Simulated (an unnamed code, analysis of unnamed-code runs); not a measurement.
# Moving an added hole between Mn sites in MnI2O6 (P2_1), part 3 of 3

Question: does an added hole stay on the Mn atom where it is started in MnI2O6 (P2_1), and if so, how high is the barrier for a hop to another Mn site nearby? Model: a cell of 72 host atoms.

unnamed code; plane-wave PAW DFT, PBEsol+U; relaxation of all atoms of a supercell at fixed charge in a uniform background; PAW set soft_1.

So far. Step 3 (The hole on the first site): The largest changes of the moments are 0.75 μB on Mn8, 0.05 μB on O71 and 0.04 μB on O32. The largest part sits on the chosen site. Step 4 (The hole on the second site): The largest changes of the moments are 0.75 μB on Mn6, 0.05 μB on O69 and 0.04 μB on O30. The largest part sits on the chosen site.

## (5) Points on the line between the two structures

Level of this step: plane-wave PAW DFT, PBEsol+U; single point of a supercell at fixed charge in a uniform background; PAW set soft_1 (unnamed code).

All atoms move on the straight line between the two relaxed structures, 6.47 amu^1/2 Å long in mass-weighted terms. Each point starts from the state of the point before, once from either end, so that both localised states can be followed; the midpoint is also started with the carrier shared.

A.x0500/input.yaml reads:

```yaml
crystal:
  lattice:
    - [-5.67030864, 5.00215464, 9.64762703]
    - [5.55414344, -5.00215461, 9.63149648]
    - [5.67030861, 5.00215458, -9.64762701]
  atoms:
    - { symbol: Mn, position: [0.213945, 0.488245, 0.458313], spin: 5.0 }
    - { symbol: Mn, position: [0.215825, 0.989635, 0.958936], spin: 5.0 }
[... 27 atom lines left out ...]
    - { symbol: O, position: [0.410849, 0.636906, 0.11779] }
[... 8 atom lines left out ...]
    - { symbol: O, position: [0.52342, 0.369593, 0.309559] }
[... 6 atom lines left out ...]
    - { symbol: O, position: [0.270574, 0.550499, 0.20592] }
[... 4 atom lines left out ...]
    - { symbol: O, position: [0.671252, 0.476084, 0.246892] }
[... 8 atom lines left out ...]
    - { symbol: O, position: [0.62248, 0.680335, 0.52996] }
[... 8 atom lines left out ...]
    - { symbol: O, position: [0.299868, 0.335117, 0.933777] }
[... 2 atom lines left out ...]
    - { symbol: O, position: [0.808211, 0.828099, 0.937511] }
total_charge: 1
basis:
  ecutwfc: 420
  xc_grid: 2
hamiltonian:
  xc: pbesol
  hubbard:
    sites: [{ species: Mn, l: d, u_eff: 4.0 }]
    projectors: ortho-atomic
  pseudopotentials: { kind: paw, paw: { folder: soft_1 }, xc_functional: pbe }
kpoints:
  mp_grid: { grid: [1, 1, 1] }
magnetization:
  spin_polarized: true
  initial_magnetization: 1
  spin_locking: { lock_magnetization: hard }
scf:
  occupations: { method: fermi_dirac, width: 0.01 }
  max_iter: 120
  lower_state_search: "off"
output:
  forces: true
  eigenvalues: true
  eigenstates: { localisation: true }
  write_density: true
  write_potential: true
  volumetric_format: npy
checkpoint:
  read: "../A.x0375.run"
  write: "../A.x0500.run"
  compress: false
  write_wavefunctions: true
  write_every: 100000
```

Launch:

```sh
$ dft run input.yaml --threads 8 --pin off --max-ram 17899MiB --backend cpu --events-out ev --progress --plain --runs-dir out
```

Numbers of over 12 decimals in the logs are rounded to 6 here.

Output:

```text
[...]
Warning: checkpoint.read: the run can stay near the saved state's solution: 72 site(s) moved relative to the saved geometry (max |Δs| = 3.902e-3 fractional); [...]
[...]
Crystal: 72 atoms, lattice volume = 1082.445 Å³
Basis set: ecut = 420 eV, 21197 PW (Γ), exchange–correlation on 180×180×180 points (8 copies of the dense FFT grid, shifted against one another)
Bands: 412, of which v1, the nominal top of the filled ones, is band 340 counted from 1 (339 counted from 0)
Symmetry: 1 space group operations
[...]
k-points: 1
[...]
Starting moments: Σ|m| = 39 μB on 8 of 72 sites; this step starts from the density that it was given
[...]
SCF iter  14: F=-176713.185002 eV  HF=-176713.185002 eV  |F-HF|=2.33e-10  |Δ(HF+E_count)|=   1.34e-9  Δρ=4.65e-7 (↑2.79e-7 ↓4.65e-7)  dr2=7.08e-9  dr2_m=2.99e-10  M=1.000 μB ∫|m|=39.138 μB  ethr=1.47e-11  ⟨swp⟩=13.0  Hψ=5465  notcnv=0
SCF 1 converged in 14 iterations: F = -176713.185002 eV  dr2 = 7.08e-9
[...]
SCF converged after 14 iterations
[...]
Magnetization: 1.0000 μB (340.0000 up, 339.0000 down)
Absolute magnetization: 39.1632 μB (∫|ρ↑−ρ↓|, with the PAW one-centre terms)
[...]
Per-site moments (μB) at R_I (Å): [(4.184881, 0.881542), (4.211110, 0.892379), (4.184875, 0.881541), [... 69 left out ...]
Free energy (F): -176713.185002 eV
[...]
Internal energy: -176713.183840 eV  (E = F + TS)
E sigma→0 (E₀):  -176713.184421 eV
Entropy (-TS):   -0.001162 eV (-0.016 meV/atom)
Fermi energy:    7.206557 (↑ 8.297120, ↓ 7.206557) eV
[...]
--- Forces (eV/Å), atoms counted from 1 ---
  atom   1  Mn     0.00264026    -0.00088010     0.00051919
  atom   2  Mn     0.00723997    -0.00162975     0.00297908
  [... 3 atoms left out ...]
  atom   6  Mn     0.01379645    -0.01350856    -0.01701436
  [... 1 atom left out ...]
  atom   8  Mn     0.01380455    -0.01342697    -0.01692989
  atom   9  I     -0.01581008     0.01372626     0.04391710
  [... 10 atoms left out ...]
  atom  20  I     -0.06955581     0.02077092    -0.06205133
  [... 9 atoms left out ...]
  atom  30  O      0.01763482    -0.00208993    -0.01286171
  [... 8 atoms left out ...]
  atom  39  O      0.03333385    -0.00944079    -0.02497527
  [... 6 atoms left out ...]
  atom  46  O      0.01400933     0.00606537    -0.00559669
  [... 4 atoms left out ...]
  atom  51  O     -0.01522574    -0.00679639    -0.00141959
  [... 8 atoms left out ...]
  atom  60  O      0.04783070    -0.04847479     0.06733724
  [... 8 atoms left out ...]
  atom  69  O     -0.08907580    -0.02496054    -0.05342766
  [... 3 atoms left out ...]
  max |Σ_I F_I| component: 1.36e-5 eV/Å
--- Band table (eV) ---
[...]
Occupation matrices written to <dir>
```

Wall time 23 s (8 threads of Arm Neoverse V2, shared host); peak memory 2.9 GiB; 2.9 min of CPU time.

States next to the filling edge at the first k-point, on the run's own zero (eigenstates.tsv). The participation number counts the atoms that a state is spread over, of 72; bands count from 0.

| spin | band | energy (eV) | occupation | participation | largest share on | share |
| --- | --- | --- | --- | --- | --- | --- |
| down | 333 | 6.589 | 1.00 | 13.8 | Mn6 | 0.15 |
| down | 334 | 6.643 | 1.00 | 10.4 | Mn5 | 0.19 |
| down | 335 | 6.728 | 1.00 | 10.6 | Mn5 | 0.19 |
| down | 336 | 6.795 | 1.00 | 10.5 | Mn5 | 0.19 |
| down | 337 | 6.834 | 1.00 | 11.4 | Mn7 | 0.19 |
| down | 338 | 7.161 | 0.99 | 9.2 | Mn6 | 0.21 |
| down | 339 | 7.252 | 0.01 | 9.6 | Mn6 | 0.21 |
| down | 340 | 9.731 | 0.00 | 44.0 | I18 | 0.06 |
| down | 341 | 9.767 | 0.00 | 31.9 | I21 | 0.08 |
| down | 342 | 9.798 | 0.00 | 40.8 | I21 | 0.06 |
| down | 343 | 9.804 | 0.00 | 33.0 | I18 | 0.06 |
| up | 334 | 6.707 | 1.00 | 15.6 | Mn2 | 0.14 |
| up | 335 | 6.733 | 1.00 | 10.4 | Mn2 | 0.19 |
| up | 336 | 6.737 | 1.00 | 16.3 | Mn1 | 0.14 |
| up | 337 | 6.811 | 1.00 | 13.2 | Mn4 | 0.16 |
| up | 338 | 6.833 | 1.00 | 10.3 | Mn1 | 0.20 |
| up | 339 | 6.957 | 1.00 | 16.2 | Mn1 | 0.15 |
| up | 340 | 9.638 | 0.00 | 43.0 | I21 | 0.06 |
| up | 341 | 9.687 | 0.00 | 32.4 | I21 | 0.07 |
| up | 342 | 9.795 | 0.00 | 43.2 | I18 | 0.05 |
| up | 343 | 9.838 | 0.00 | 46.3 | I17 | 0.05 |
| up | 344 | 9.857 | 0.00 | 33.3 | I20 | 0.07 |

Under PBEsol+U (4 eV) at the zone centre alone, the highest filled state is spin down, spread over 9 of 72 atoms, and the lowest empty one, 0.09 eV above it, is spin down, spread over 10 of 72 atoms.

Spin density in the ab plane at fractional z = 0.227, through the centre, with atoms of I and O within 0.45 Å of it.

Values in units of 1e-2 e/Å³, 13 rows by 16 columns, each cell a mean:
```
-0.1 -0.1 -0.9  0.2  0.0  0.0  0.0  0.0  0.2  0.2  0.1 -0.1 -0.1  0.0  0.0  0.0
 0.0 -0.1 -0.1 -0.1  0.0  0.0  0.0  0.0  0.1 -0.2 -0.1 -0.2 -0.2  0.2 -0.2 -0.1
 0.0  0.0  0.0  0.0  0.0  0.0  0.0  0.0  0.0  0.4  0.3  0.0 -0.1  0.0 -0.7 -0.1
-0.1  0.0  0.2  0.0  0.0  0.0  0.0  0.1  0.1  0.0  0.0  0.0  0.2  0.4  0.1 -0.1
 0.0 -0.2  0.1  0.0 -0.1  0.0  0.0  0.0  0.1  0.0  0.0  0.0  0.0  0.6  0.4  0.0
 0.0  0.0 -0.2 -0.2 -1.1 -0.4  0.0  0.0  0.0  0.0 -0.1  0.0  0.0  0.0  0.0  0.0
 0.1  0.0  0.0 -0.1  0.0 -0.1  0.0  0.0  0.0 -0.2 -0.8  0.1  0.0  0.0  0.0  0.0
 0.2  0.1  0.0 -0.1  0.1  0.2 -0.1 -0.1  0.0 -0.1 -1.3 -0.4  0.0  0.0  0.0  0.0
 0.0  0.0 -0.1 -0.1 -0.1  0.0 -0.5  0.3 -0.1  0.0  0.0  0.0  0.0  0.0  0.0  0.0
-0.1  0.0  0.2  0.0  0.1  0.1 -0.2  0.1  0.0  0.0  0.0 -0.1  0.0  0.0  0.0  0.0
-0.1 -0.1  0.0  0.0  0.1  1.6  0.9  0.0 -0.1 -0.2  0.2 -0.1  0.0 -0.1  0.0  0.1
 0.0  0.0  0.0  0.0  0.0  0.0  0.1  0.0  0.0 -0.1 -0.3 -0.2 -0.2 -0.1 -0.2  0.0
 0.0  0.0  0.0  0.0  0.0  0.0  0.0  0.0  0.0  0.0 -0.1 -0.1  0.2 -0.2  0.0  0.0
```
Columns run along a (12.3 Å), rows up along b (12.2 Å). Atoms in or near the plane, at fractional coordinates: I at (0.34, 0.34), I at (0.84, 0.83), I at (0.16, 0.67), I at (0.66, 0.17), O at (0.27, 0.55), O at (0.77, 0.06), O at (0.18, 0.97), O at (0.67, 0.48), O at (0.10, 0.31), O at (0.59, 0.81), O at (0.36, 0.18), O at (0.86, 0.67).

Electrostatic potential energy in the ab plane at fractional z = 0.227, through the centre, with atoms of I and O within 0.45 Å of it. With pseudopotentials it is smooth inside the atoms' cores, unlike the true potential.

Ten even steps from '0' (-34 eV) to '9' (14 eV), each cell a mean:
```
99993003899999999999999999999999999
99996213899999999999999999877789999
99999888999999999999878998621136899
89999999999999999998412798404512676
89999999999999999999622698612520576
99887889999999999999988999862113789
98631247999999999999999999986236899
98403313799999999999999999994002899
98503520689999999999999999997313899
99851002313699999999999999999989999
99987667400289999999999999999999999
99999999864699999999984479999999999
99999999999999999999960017999999999
99999999887778999999985237999999999
99987898731114789999999889999999999
99831378612540475699999999999999999
99852379731440277789999999999999999
99998899974212589998877899999999999
99999999998423799987411368999999999
99999999998200499986124215899999998
99999999999732599987215303789999999
99999999999998999998631014114899999
99999999999999999999987777101599999
99997568999999999999999999855899999
```
Columns run along a (12.3 Å; values clipped at the 3rd and 97th percentile), rows up along b (12.2 Å). Atoms in or near the plane, at fractional coordinates: I at (0.34, 0.34), I at (0.84, 0.83), I at (0.16, 0.67), I at (0.66, 0.17), O at (0.27, 0.55), O at (0.77, 0.06), O at (0.18, 0.97), O at (0.67, 0.48), O at (0.10, 0.31), O at (0.59, 0.81), O at (0.36, 0.18), O at (0.86, 0.67).

Valence density in the ab plane at fractional z = 0.227, through the centre, with atoms of I and O within 0.45 Å of it. It is the smooth field of the valence electrons, not physical close to the nuclei.

Values in units of 1e0 e/Å³, 13 rows by 16 columns, each cell a mean:
```
0.0 0.4 4.2 2.2 0.1 0.0 0.0 0.0 0.0 0.1 0.0 0.1 0.2 0.2 0.1 0.0
0.2 0.1 0.4 0.4 0.1 0.0 0.0 0.0 0.2 1.2 0.8 0.2 1.8 4.4 0.7 0.6
0.5 0.1 0.1 0.1 0.0 0.0 0.0 0.0 0.1 1.7 1.9 0.3 2.0 8.2 1.9 0.9
0.2 0.9 1.7 0.3 0.1 0.0 0.1 0.3 0.2 0.1 0.1 0.1 0.4 2.4 1.1 0.1
0.1 2.4 8.9 1.8 0.5 0.1 0.1 0.3 0.2 0.0 0.0 0.0 0.3 3.5 2.3 0.1
0.0 0.2 0.9 1.1 4.5 1.4 0.1 0.0 0.0 0.1 0.2 0.1 0.0 0.1 0.1 0.0
0.0 0.0 0.1 0.2 0.9 0.5 0.0 0.0 0.0 0.6 3.9 1.3 0.1 0.0 0.0 0.0
0.1 0.3 0.2 0.1 0.6 0.9 0.2 0.2 0.1 0.2 1.7 1.0 0.1 0.0 0.0 0.0
0.1 1.8 2.5 0.4 3.0 9.7 1.8 1.1 0.6 0.1 0.1 0.1 0.0 0.0 0.0 0.0
0.1 0.3 0.7 0.2 0.5 2.7 0.9 0.3 0.3 0.3 0.3 0.1 0.0 0.0 0.1 0.2
0.4 0.1 0.0 0.0 0.3 4.0 2.9 0.2 0.2 2.8 6.9 0.9 0.1 0.0 0.1 0.6
0.1 0.0 0.0 0.0 0.1 0.7 0.9 0.1 0.1 1.1 4.5 1.6 2.9 0.7 0.0 0.1
0.0 0.2 0.8 0.3 0.0 0.0 0.0 0.0 0.0 0.1 0.1 0.5 3.2 1.2 0.1 0.0
```
Columns run along a (12.3 Å), rows up along b (12.2 Å). Atoms in or near the plane, at fractional coordinates: I at (0.34, 0.34), I at (0.84, 0.83), I at (0.16, 0.67), I at (0.66, 0.17), O at (0.27, 0.55), O at (0.77, 0.06), O at (0.18, 0.97), O at (0.67, 0.48), O at (0.10, 0.31), O at (0.59, 0.81), O at (0.36, 0.18), O at (0.86, 0.67).

Free energies from the first end:

| started from | fraction | energy (eV) | moment change on Mn8 (μB) | on Mn6 (μB) |
| --- | --- | --- | --- | --- |
| first site | 0 | 0.000 | 0.75 | 0.00 |
| first site | 0.125 | 0.025 | 0.69 | 0.04 |
| first site | 0.25 | 0.086 | 0.58 | 0.10 |
| first site | 0.375 | 0.134 | 0.44 | 0.20 |
| first site | 0.5 | 0.151 | 0.31 | 0.31 |
| first site | 0.625 | 0.134 | 0.20 | 0.44 |
| second site | 0.875 | 0.025 | 0.04 | 0.69 |
| second site | 0.75 | 0.086 | 0.10 | 0.58 |
| second site | 0.625 | 0.134 | 0.20 | 0.44 |
| second site | 0.5 | 0.151 | 0.31 | 0.31 |
| second site | 0.375 | 0.134 | 0.44 | 0.20 |
| shared | 0.5 | 0.151 | 0.31 | 0.31 |
| second site | 1 | 0.000 | 0.00 | 0.75 |

## (6) Outcome

| Item | Value |
| --- | --- |
| distance of the two sites without the carrier | 5.00 Å |

**Reading.** The highest point of the line lies 0.15 eV above the first end, but there the hole is shared along a chain of sites and their images, so this is no barrier of a single pair, which may be higher, and the image-charge term need not cancel. The second site lies about half a repeat away: the first meets it and its image at 5.00 and 5.00 Å, so the cell models a chain, and nothing is concluded on the coupling of a single pair. No run compares the localised hole with one spread in the band, so its binding is unknown. The magnetic order was assumed and need not be the ground state. The total moment is locked, so a carrier of the other spin direction was not tried. The program's search for lower electronic states was switched off in all runs, so that each state is followed; none is shown to be the lowest at its structure. No image-charge correction is applied; it nearly cancels along the line while the charge stays localised. Keep in mind: sampling at the zone centre alone can move energies of charged and open-shell states by tenths of an eV or more in cells of this size; gap and trapping depend on the U chosen (Mn d 4.0 eV); spin–orbit coupling, which can matter with heavy atoms, is left out.

[Logs are printed without paths, hosts, clocks, repeated set-up lines and the standing remarks that a program may print on its own settings, such as how far it seeks lower states.]

[Hosts, paths, dates, database ids (printed as entryN), source tags and the programs' standing remarks are cut or masked in the printed files.]
